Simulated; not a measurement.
# Te_O in ZnO (P6_3mc), charge 0

How does the lattice of ZnO (P6_3mc) respond to Te_O at charge 0, and which states lie at the filling edge? The model is a cell of 72 host atoms with 1 O taken out and 1 Te put in.

Main program and level: unnamed code; plane-wave PAW DFT, r2SCAN; relaxation and single points of a defect supercell.

**1. Starting point**

The cell holds 72 atoms: 36 Zn, 35 O and 1 Te. Its edges and angles: a = 9.705 Å, b = 9.705 Å, c = 10.424 Å, α = 90.0°, β = 90.0°, γ = 120.0°. It derives from ZnO (space group P6_3mc). Nearest the centre at fractional (0.556, 0.444, 0.440): Te35 at 0.00 Å, Zn30 at 1.97 Å, Zn62 at 1.97 Å, Zn38 at 1.97 Å, Zn33 at 1.98 Å, O32 at 3.21 Å, O28 at 3.21 Å, O64 at 3.21 Å.

Known beforehand: the electronic dielectric constant, (5.30, 5.30, 5.34), and the static one, (10.07, 10.07, 10.93), from a response run on this crystal (DFPT, PBEsol) at that run's own cell.

The cell's shortest repeat is 9.7 Å.

**2. Relaxation, r2SCAN**

Each atom starts 0.05 Å or so off its site in a random direction: a symmetric start keeps its symmetry, and would miss off-centre moves and Jahn–Teller distortions. Forces are taken at one point at (¼, ¼, ¼).

Contents of q0.relax/input.yaml:

```yaml
crystal:
  lattice:
    - [9.70468648, 0.0, 0.0]
    - [-4.85234324, 8.40450503, 0.0]
    - [0.0, 0.0, 10.424417]
  atoms:
    - { symbol: Zn, position: [0.22222222, 0.11111111, 0.25020876] }
    - { symbol: Zn, position: [0.11111111, 0.22222222, 0.00020876] }
    - { symbol: O, position: [0.22222222, 0.11111111, 0.43994624] }
    - { symbol: O, position: [0.11111111, 0.22222222, 0.18994624] }
    - { symbol: Zn, position: [0.22222222, 0.11111111, 0.75020876] }
    - { symbol: Zn, position: [0.11111111, 0.22222222, 0.50020876] }
    - { symbol: O, position: [0.22222222, 0.11111111, 0.93994624] }
    - { symbol: O, position: [0.11111111, 0.22222222, 0.68994624] }
    - { symbol: Zn, position: [0.22222222, 0.44444444, 0.25020876] }
    - { symbol: Zn, position: [0.11111111, 0.55555556, 0.00020876] }
    - { symbol: O, position: [0.22222222, 0.44444444, 0.43994624] }
    - { symbol: O, position: [0.11111111, 0.55555556, 0.18994624] }
    - { symbol: Zn, position: [0.22222222, 0.44444444, 0.75020876] }
    - { symbol: Zn, position: [0.11111111, 0.55555556, 0.50020876] }
    - { symbol: O, position: [0.22222222, 0.44444444, 0.93994624] }
    - { symbol: O, position: [0.11111111, 0.55555556, 0.68994624] }
    - { symbol: Zn, position: [0.22222222, 0.77777778, 0.25020876] }
    - { symbol: Zn, position: [0.11111111, 0.88888889, 0.00020876] }
    - { symbol: O, position: [0.22222222, 0.77777778, 0.43994624] }
    - { symbol: O, position: [0.11111111, 0.88888889, 0.18994624] }
    - { symbol: Zn, position: [0.22222222, 0.77777778, 0.75020876] }
    - { symbol: Zn, position: [0.11111111, 0.88888889, 0.50020876] }
    - { symbol: O, position: [0.22222222, 0.77777778, 0.93994624] }
    - { symbol: O, position: [0.11111111, 0.88888889, 0.68994624] }
    - { symbol: Zn, position: [0.55555556, 0.11111111, 0.25020876] }
    - { symbol: Zn, position: [0.44444444, 0.22222222, 0.00020876] }
    - { symbol: O, position: [0.55555556, 0.11111111, 0.43994624] }
    - { symbol: O, position: [0.44444444, 0.22222222, 0.18994624] }
    - { symbol: Zn, position: [0.55555556, 0.11111111, 0.75020876] }
    - { symbol: Zn, position: [0.44444444, 0.22222222, 0.50020876] }
    - { symbol: O, position: [0.55555556, 0.11111111, 0.93994624] }
    - { symbol: O, position: [0.44444444, 0.22222222, 0.68994624] }
    - { symbol: Zn, position: [0.55555556, 0.44444444, 0.25020876] }
    - { symbol: Zn, position: [0.44444444, 0.55555556, 0.00020876] }
    - { symbol: Te, position: [0.55555556, 0.44444444, 0.43994624] }
    - { symbol: O, position: [0.44444444, 0.55555556, 0.18994624] }
    - { symbol: Zn, position: [0.55555556, 0.44444444, 0.75020876] }
    - { symbol: Zn, position: [0.44444444, 0.55555556, 0.50020876] }
    - { symbol: O, position: [0.55555556, 0.44444444, 0.93994624] }
    - { symbol: O, position: [0.44444444, 0.55555556, 0.68994624] }
    - { symbol: Zn, position: [0.55555556, 0.77777778, 0.25020876] }
    - { symbol: Zn, position: [0.44444444, 0.88888889, 0.00020876] }
    - { symbol: O, position: [0.55555556, 0.77777778, 0.43994624] }
    - { symbol: O, position: [0.44444444, 0.88888889, 0.18994624] }
    - { symbol: Zn, position: [0.55555556, 0.77777778, 0.75020876] }
    - { symbol: Zn, position: [0.44444444, 0.88888889, 0.50020876] }
    - { symbol: O, position: [0.55555556, 0.77777778, 0.93994624] }
    - { symbol: O, position: [0.44444444, 0.88888889, 0.68994624] }
    - { symbol: Zn, position: [0.88888889, 0.11111111, 0.25020876] }
    - { symbol: Zn, position: [0.77777778, 0.22222222, 0.00020876] }
    - { symbol: O, position: [0.88888889, 0.11111111, 0.43994624] }
    - { symbol: O, position: [0.77777778, 0.22222222, 0.18994624] }
    - { symbol: Zn, position: [0.88888889, 0.11111111, 0.75020876] }
    - { symbol: Zn, position: [0.77777778, 0.22222222, 0.50020876] }
    - { symbol: O, position: [0.88888889, 0.11111111, 0.93994624] }
    - { symbol: O, position: [0.77777778, 0.22222222, 0.68994624] }
    - { symbol: Zn, position: [0.88888889, 0.44444444, 0.25020876] }
    - { symbol: Zn, position: [0.77777778, 0.55555556, 0.00020876] }
    - { symbol: O, position: [0.88888889, 0.44444444, 0.43994624] }
    - { symbol: O, position: [0.77777778, 0.55555556, 0.18994624] }
    - { symbol: Zn, position: [0.88888889, 0.44444444, 0.75020876] }
    - { symbol: Zn, position: [0.77777778, 0.55555556, 0.50020876] }
    - { symbol: O, position: [0.88888889, 0.44444444, 0.93994624] }
    - { symbol: O, position: [0.77777778, 0.55555556, 0.68994624] }
    - { symbol: Zn, position: [0.88888889, 0.77777778, 0.25020876] }
    - { symbol: Zn, position: [0.77777778, 0.88888889, 0.00020876] }
    - { symbol: O, position: [0.88888889, 0.77777778, 0.43994624] }
    - { symbol: O, position: [0.77777778, 0.88888889, 0.18994624] }
    - { symbol: Zn, position: [0.88888889, 0.77777778, 0.75020876] }
    - { symbol: Zn, position: [0.77777778, 0.88888889, 0.50020876] }
    - { symbol: O, position: [0.88888889, 0.77777778, 0.93994624] }
    - { symbol: O, position: [0.77777778, 0.88888889, 0.68994624] }
  host:
    repeats: [3, 3, 2]
    atoms:
      - { symbol: Zn, position: [0.66666667, 0.33333333, 0.50041752] }
      - { symbol: Zn, position: [0.33333333, 0.66666667, 0.00041752] }
      - { symbol: O, position: [0.66666667, 0.33333333, 0.87989248] }
      - { symbol: O, position: [0.33333333, 0.66666667, 0.37989248] }
basis:
  ecutwfc: 500
  xc_grid: 2
hamiltonian:
  xc: r2scan
  pseudopotentials: { kind: paw, paw: { folder: soft_1 } }
kpoints:
  mp_grid: { grid: [1, 1, 1], shift: [0.25, 0.25, 0.25] }
scf:
  occupations: { method: fixed }
  max_iter: 80
output:
  forces: true
  charged_corrections:
    epsilon: [5.3, 5.3, 5.34]
    static_epsilon: [10.07, 10.07, 10.93]
    defect_position: [0.555556, 0.444444, 0.439946]
relax:
  f_tol: 0.02
  max_steps: 80
  random_displacement: { amplitude: 0.05, seed: 3536 }
checkpoint:
  write: "../q0.relax.run"
  compress: false
  write_wavefunctions: true
  write_every: 100000
```

Run with:

```console
> dft run input.yaml --threads 4 --pin off --max-ram 15073MiB --backend cpu --events-out ev --progress --plain --runs-dir out
```

Numbers of over 12 decimals in the logs are rounded to 6 here.

The program printed:

```text
[... repeated set-up lines and file paths are left out, and long positions are rounded to six places ...]
Engine: dft, aarch64-unknown-linux-gnu
Pseudopotentials: kind: paw
Pseudopotential: Zn, paw, valence charge 12, recommended cutoff 500 eV (meta_gga), soft_1/Zn.paw
Pseudopotential: O, paw, valence charge 6, recommended cutoff 500 eV (meta_gga), soft_1/O.paw
Pseudopotential: Te, paw, valence charge 16, recommended cutoff 500 eV (meta_gga), soft_1/Te.paw
Functional definition: r2SCAN
  parameter k0 = 0.174
  parameter k1 = 0.065
  parameter a1 = 4.9479
  exchange = r2scan_x(k0 = k0, k1 = k1, a1 = a1)
  correlation = r2scan_c
Crystal: 72 atoms, lattice volume = 850.248 Å³
Basis set: ecut = 500 eV, 21561 PW (Γ), exchange–correlation on 144×144×160 points (8 copies of the dense FFT grid, shifted against one another)
Bands: 401, of which v1, the nominal top of the filled ones, is band 329 counted from 1 (328 counted from 0)
Symmetry: 1 space group operations
k-points: 1
Non-local potential: Zn, projectors of the file, l = 0: 2, l = 1: 2, l = 2: 3, l = 3: 1
Non-local potential: O, projectors of the file, l = 0: 2, l = 1: 2, l = 2: 1
Non-local potential: Te, projectors of the file, l = 0: 2, l = 1: 2, l = 2: 2, l = 3: 1
PAW form: soft (Blöchl's): semilocal exchange-correlation on the pseudo side does not see the compensation charge
PAW frozen core: Zn, regenerated for the run's functional (the file was generated under x = pbe(κ = 0.804, μ = 0.219515), c = pbe(β = 0.066725))
PAW frozen core: O, regenerated for the run's functional (the file was generated under x = pbe(κ = 0.804, μ = 0.219515), c = pbe(β = 0.066725))
PAW frozen core: Te, regenerated for the run's functional (the file was generated under x = pbe(κ = 0.804, μ = 0.219515), c = pbe(β = 0.066725))
PAW one-centre angular grid: Zn, 590 points (default); XC on 160 Gauss nodes
PAW one-centre angular grid: O, 302 points (default); XC on 160 Gauss nodes
PAW one-centre angular grid: Te, 590 points (default); XC on 160 Gauss nodes
Initial density: superposition of atomic densities (chi_scale 0.1, normalization cell, long waves kept (reshape's long-wave potential 0.58 eV rms))
Initial wavefunctions: pseudopotential atomic-orbital guess
Functional: x = r2scan, c = r2scan; τ floored in thin density (d = 2e-4 eV/Å³)
SCF iter   1: F=—  HF=-146651.860808 eV  |F-HF|=—  |Δ(HF+E_count)|=         —  Δρ=1.21e-1  dr2=7.47e1  dr2_τ=1.56e0  ethr=3.10e-3  ⟨swp⟩=6.0  Hψ=1683  notcnv=0  defer=69
preconditioner: auto → Resta (q_TF=auto, 2.614 Å⁻¹)  ε∞=5.8  [insulator: Δε(μ)=3.095 eV  Ē_g=14.847 eV  n_scr=242 (ndim 8)  ℏωp=32.4 eV  f_vac=0.000  ε∞_Penn≈5.8]
SCF iter   2: F=—  HF=-146634.579104 eV  |F-HF|=—  |Δ(HF+E_count)|=    1.73e1  Δρ=3.08e-2  dr2=1.09e1  dr2_τ=3.11e-1  ethr=3.10e-3  ⟨swp⟩=4.0  Hψ=738  notcnv=0  defer=69
SCF iter   3: F=—  HF=-146633.021213 eV  |F-HF|=—  |Δ(HF+E_count)|=    1.56e0  Δρ=2.17e-2  dr2=4.59e0  dr2_τ=7.08e-2  ethr=1.66e-3  ⟨swp⟩=3.0  Hψ=732  notcnv=0  defer=69
SCF iter   4: F=—  HF=-146632.492243 eV  |F-HF|=—  |Δ(HF+E_count)|=   5.29e-1  Δρ=9.04e-3  dr2=4.49e-1  dr2_τ=1.11e-2  ethr=6.98e-4  ⟨swp⟩=4.0  Hψ=631  notcnv=0  defer=69
SCF iter   5: F=—  HF=-146632.648857 eV  |F-HF|=—  |Δ(HF+E_count)|=   1.57e-1  Δρ=4.88e-3  dr2=1.62e-1  dr2_τ=1.18e-2  ethr=6.82e-5  ⟨swp⟩=3.0  Hψ=732  notcnv=0  defer=70
SCF iter   6: F=—  HF=-146632.591829 eV  |F-HF|=—  |Δ(HF+E_count)|=   5.70e-2  Δρ=1.68e-3  dr2=1.26e-2  dr2_τ=1.36e-4  ethr=2.46e-5  ⟨swp⟩=3.0  Hψ=665  notcnv=0  defer=70
SCF iter   7: F=—  HF=-146632.597497 eV  |F-HF|=—  |Δ(HF+E_count)|=   5.67e-3  Δρ=7.08e-4  dr2=2.79e-3  dr2_τ=1.98e-4  ethr=1.91e-6  ⟨swp⟩=2.0  Hψ=770  notcnv=0  defer=70
SCF iter   8: F=—  HF=-146632.597797 eV  |F-HF|=—  |Δ(HF+E_count)|=   3.00e-4  Δρ=3.25e-4  dr2=6.04e-4  dr2_τ=1.05e-5  ethr=4.24e-7  ⟨swp⟩=3.0  Hψ=627  notcnv=0  defer=70
SCF iter   9: F=—  HF=-146632.597796 eV  |F-HF|=—  |Δ(HF+E_count)|=   5.69e-7  Δρ=6.90e-5  dr2=3.87e-5  dr2_τ=1.40e-6  ethr=9.18e-8  ⟨swp⟩=2.0  Hψ=662  notcnv=0  defer=70
SCF iter  10: F=—  HF=-146632.597813 eV  |F-HF|=—  |Δ(HF+E_count)|=   1.73e-5  Δρ=4.17e-5  dr2=1.09e-5  dr2_τ=1.10e-6  ethr=1.52e-9  ⟨swp⟩=6.0  Hψ=1684  notcnv=0
SCF iter  11: F=-146632.597810 eV  HF=-146632.597812 eV  |F-HF|=2.16e-6  |Δ(HF+E_count)|=   1.49e-6  Δρ=1.95e-5  dr2=2.19e-6  dr2_τ=1.58e-7  ethr=1.52e-9  ⟨swp⟩=5.0  Hψ=1378  notcnv=0
SCF 1 converged in 11 iterations: F = -146632.597810 eV  dr2 = 2.19e-6
  greatest PAW one-centre occupation: 0.998 electrons in one spin orbital (limit 2), on the Te atom at site 34 (counted from 0), in its partial waves of l = 2
relax step   1: F+E_penalty+E_count = -146632.59780965 eV  Δ(F+E_penalty+E_count) = +0.000e0 eV  max|allowed force component| = 1.280e1 eV/Å  Δτ_max = 0.0000 Å  (11 SCF iters, dr2 threshold 1.00e-5 eV, accepted)
[... the SCF cycles and remarks between the steps are left out from here to the last step ...]
relax step   2: F+E_penalty+E_count = -146638.82158470 eV  Δ(F+E_penalty+E_count) = -6.224e0 eV  max|allowed force component| = 4.278e0 eV/Å  Δτ_max = 0.1949 Å  (7 SCF iters, dr2 threshold 1.00e-4 eV, accepted)
relax step   3: F+E_penalty+E_count = -146641.31363358 eV  Δ(F+E_penalty+E_count) = -2.492e0 eV  max|allowed force component| = 1.754e0 eV/Å  Δτ_max = 0.1486 Å  (7 SCF iters, dr2 threshold 1.00e-4 eV, accepted)
relax step   4: F+E_penalty+E_count = -146642.04822405 eV  Δ(F+E_penalty+E_count) = -7.346e-1 eV  max|allowed force component| = 2.430e-1 eV/Å  Δτ_max = 0.2000 Å  (7 SCF iters, dr2 threshold 1.00e-4 eV, accepted)
relax step   5: F+E_penalty+E_count = -146642.07287257 eV  Δ(F+E_penalty+E_count) = -2.465e-2 eV  max|allowed force component| = 3.976e-2 eV/Å  Δτ_max = 0.0940 Å  (7 SCF iters, dr2 threshold 3.69e-6 eV, accepted)
relax step   6: F+E_penalty+E_count = -146642.07333867 eV  Δ(F+E_penalty+E_count) = -4.661e-4 eV  max|allowed force component| = 4.295e-2 eV/Å  Δτ_max = 0.0207 Å  (7 SCF iters, accepted)
SCF iter   1: F=—  HF=-146642.059129 eV  |F-HF|=—  |Δ(HF+E_count)|=         —  Δρ=1.69e-3  dr2=1.10e-2  dr2_τ=6.22e-2  ethr=1.55e-5  ⟨swp⟩=6.0  Hψ=915  notcnv=0  defer=70
SCF iter   2: F=—  HF=-146642.072389 eV  |F-HF|=—  |Δ(HF+E_count)|=   1.33e-2  Δρ=8.89e-4  dr2=2.54e-3  dr2_τ=7.64e-5  ethr=1.67e-6  ⟨swp⟩=3.0  Hψ=766  notcnv=0  defer=70
SCF iter   3: F=—  HF=-146642.072486 eV  |F-HF|=—  |Δ(HF+E_count)|=   9.72e-5  Δρ=1.76e-4  dr2=1.36e-4  dr2_τ=1.69e-5  ethr=3.87e-7  ⟨swp⟩=2.0  Hψ=665  notcnv=0  defer=70
SCF iter   4: F=—  HF=-146642.072511 eV  |F-HF|=—  |Δ(HF+E_count)|=   2.48e-5  Δρ=7.49e-5  dr2=2.74e-5  dr2_τ=2.12e-6  ethr=2.06e-8  ⟨swp⟩=2.0  Hψ=657  notcnv=0  defer=69
SCF iter   5: F=—  HF=-146642.073199 eV  |F-HF|=—  |Δ(HF+E_count)|=   6.88e-4  Δρ=2.40e-5  dr2=4.21e-6  dr2_τ=1.57e-7  ethr=4.17e-9  ⟨swp⟩=2.0  Hψ=657  notcnv=0  defer=69
SCF iter   6: F=—  HF=-146642.073201 eV  |F-HF|=—  |Δ(HF+E_count)|=   1.68e-6  Δρ=1.33e-5  dr2=1.23e-6  dr2_τ=1.07e-7  ethr=6.40e-10  ⟨swp⟩=2.0  Hψ=664  notcnv=0  defer=69
SCF iter   7: F=-146642.073201 eV  HF=-146642.073201 eV  |F-HF|=7.13e-9  |Δ(HF+E_count)|=   2.26e-7  Δρ=3.25e-6  dr2=7.29e-8  dr2_τ=3.63e-9  ethr=1.52e-11  ⟨swp⟩=3.0  Hψ=1690  notcnv=0
SCF 7 converged in 7 iterations: F = -146642.073201 eV  dr2 = 7.29e-8
relax step   7: F+E_penalty+E_count = -146642.07320060 eV  Δ(F+E_penalty+E_count) = +1.381e-4 eV  max|allowed force component| = 1.589e-2 eV/Å  Δτ_max = 0.0179 Å  (7 SCF iters, accepted)
NSCF: frozen V_eff on 1 k-points
the band table was solved once a step of the walk had ended and its energy, with any forces and stress, was formed, with the checks that follow a solve (1567 applications of the Hamiltonian). They found nothing against the state; [...]
iter 1 solved again at ethr=1.11e-11 eV; its pass at ethr=3.10e-3 eV (dr2=7.30e-8 eV) is discarded
SCF iter   1: F=—  HF=-146642.073201 eV  |F-HF|=—  |Δ(HF+E_count)|=         —  Δρ=3.25e-6  dr2=7.30e-8  dr2_τ=3.63e-9  ethr=1.11e-11  ⟨swp⟩=1.0  Hψ=1116  notcnv=0
SCF iter   2: F=-146642.073201 eV  HF=-146642.073201 eV  |F-HF|=1.78e-9  |Δ(HF+E_count)|=   9.46e-9  Δρ=1.71e-6  dr2=2.93e-8  dr2_τ=6.31e-10  ethr=1.11e-11  ⟨swp⟩=3.0  Hψ=1063  notcnv=0
SCF 8 converged in 2 iterations: F = -146642.073201 eV  dr2 = 2.93e-8
NSCF: frozen V_eff on 1 k-points
the band table was solved once a step of the walk had ended and its energy, with any forces and stress, was formed, with the checks that follow a solve (1144 applications of the Hamiltonian). They found nothing against the state; [...]
SCF converged after 2 iterations
Free energy (F): -146642.073201 eV
Harris-Foulkes:  -146642.073201 eV  (|F-HF|=1.78e-9)
Internal energy: -146642.073201 eV  (E = F + TS)
E sigma→0 (E₀):  -146642.073201 eV
Fermi energy:    7.725866 eV
--- Per-component energies (eV) ---
  E_band       = 824.569104
  E_kinetic    = 11369.431992
  E_local      = -80525.948030  (includes V_loc(G=0)·N_el)
  E_nonlocal   = 31825.988697
  E_hartree    = 30584.840334
  E_xc         = -5096.805015
  E_vxc        = -5505.244148  (∫ρ·V_xc dr)
  E_paw        = -79538.737490  (= ΣΔE_a)
  E_vpaw       = -17832.519996  (= ΣTr[D̂ρ^β])
  E_aug_tail   = 0.011248  (compensation charges beyond the density's cutoff)
  E_vtau       = 323.172910  (kinetic-family band-sum trace: ∫τ·v_τ [+ j·A + Jᵃ·Aᵃ] dr)
  E_ewald      = -55253.447665
  E_core_change = -7.407273  (= ΣΔE_core)
  E_smearing   = -0.000000  (= −TS)
  E_closure    = 0.000000  (closes the sum)
  Σ components = -146642.073201   (vs F -146642.073201, Δ=0.00e0)
--- Forces (eV/Å), atoms counted from 1 ---
  atom   1  Zn    -0.00748007     0.00755735    -0.00146655
  atom   2  Zn     0.00896373    -0.00548607    -0.00420976
  [... 25 atoms left out ...]
  atom  28  O      0.00226381     0.00493645     0.00670195
  [... 1 atom left out ...]
  atom  30  Zn     0.00712745    -0.00074423    -0.00255834
  [... 1 atom left out ...]
  atom  32  O     -0.00191520     0.00220559    -0.00676241
  atom  33  Zn    -0.00546323     0.00495920    -0.00737732
  [... 1 atom left out ...]
  atom  35  Te     0.01386497    -0.01144461     0.00418068
  [... 2 atoms left out ...]
  atom  38  Zn    -0.00243099     0.00054398     0.00297499
  [... 1 atom left out ...]
  atom  40  O     -0.00587278     0.00211194     0.00322398
  [... 19 atoms left out ...]
  atom  60  O     -0.00185464    -0.00309086     0.00337994
  [... 1 atom left out ...]
  atom  62  Zn     0.00470387    -0.00794284    -0.00050910
  [... 1 atom left out ...]
  atom  64  O     -0.00316986     0.00388485    -0.00490469
  [... 8 atoms left out ...]
  max |Σ_I F_I| component: 3.01e-3 eV/Å
--- Band table (eV) ---
  k-point 0: bands = ["-28.0221", "-28.0213", "-28.0138", "-27.9911", [... 393 left out ...] "17.8640", "17.9589", "18.0884", "18.1267"]
--- Relaxed structure (7 steps of the walk, 7 accepted, 0 SCFs on fresh bases) ---
  F+E_penalty+E_count = -146642.07320060 eV   max|allowed force component| = 1.589e-2 eV/Å
  atoms:
    - { symbol: Zn, position: [0.227384, 0.112825, 0.250090] }
    - { symbol: Zn, position: [0.108709, 0.221976, 0.005091] }
    [... 25 atoms left out ...]
    - { symbol: O, position: [0.439381, 0.210614, 0.171404] }
    [... 1 atom left out ...]
    - { symbol: Zn, position: [0.422548, 0.178598, 0.519889] }
    [... 1 atom left out ...]
    - { symbol: O, position: [0.440645, 0.213194, 0.705598] }
    - { symbol: Zn, position: [0.556411, 0.443887, 0.187223] }
    [... 1 atom left out ...]
    - { symbol: Te, position: [0.554886, 0.445640, 0.426629] }
    [... 2 atoms left out ...]
    - { symbol: Zn, position: [0.421093, 0.579058, 0.519525] }
    [... 1 atom left out ...]
    - { symbol: O, position: [0.440425, 0.559663, 0.704970] }
    [... 19 atoms left out ...]
    - { symbol: O, position: [0.789687, 0.560872, 0.171319] }
    [... 1 atom left out ...]
    - { symbol: Zn, position: [0.822054, 0.578022, 0.519712] }
    [... 1 atom left out ...]
    - { symbol: O, position: [0.786847, 0.559350, 0.705402] }
    [... 8 atoms left out ...]
```

The job ended after 4.8 min (4 threads of Arm Neoverse V1, shared host; peak memory 2.9 GiB; 18 min of CPU time).

The steps of the relaxation:

```tsv
step	energy less that of the first step (eV)	largest force component (eV/Å)
1	0.0000	12.8023
2	-6.2238	4.2780
3	-8.7158	1.7540
4	-9.4504	0.2430
5	-9.4751	0.0398
6	-9.4755	0.0430
7	-9.4754	0.0159
```

The atoms that moved most (Å, from the sites as typed, ahead of the random displacement, the mean shift of all atoms taken out):

```tsv
atom	dx	dy	dz	length
Zn33	0.011	-0.006	-0.654	0.654
Zn38	-0.341	0.196	0.204	0.443
Zn62	0.321	0.187	0.206	0.424
Zn30	-0.001	-0.368	0.207	0.423
O60	0.090	0.043	-0.192	0.216
O28	0.007	-0.099	-0.191	0.215
O36	-0.073	0.041	-0.186	0.205
Zn58	0.054	0.042	-0.180	0.193
```

The largest force component ends at 0.0159 eV/Å, within the tolerance of 0.02 eV/Å. The energy fell by 9.48 eV, counted from the randomly displaced start.

Neighbours of Te35 at the end:

```tsv
atom	distance (Å)
Zn38	2.446
Zn30	2.446
Zn62	2.446
Zn33	2.496
O36	3.287
O3	3.309
Zn37	3.310
O67	3.310
O60	3.313
O43	3.314
O28	3.314
O11	3.316
O27	3.322
O59	3.323
```

(Part 1 of 2 ends here.)

[Logs are printed without paths, hosts, clocks, repeated set-up lines and the standing remarks that a program may print on its own settings, such as how far it seeks lower states.]

[Hosts, paths, dates, database ids (printed as entryN), source tags and the programs' standing remarks are cut or masked in the printed files.]

[A defect's name tells the site on which it was built; relaxed atoms can leave that site.]

[For some hosts the program warned that the k-mesh of the response run may be too coarse for force constants and the static dielectric constant; such warnings are not shown here.]
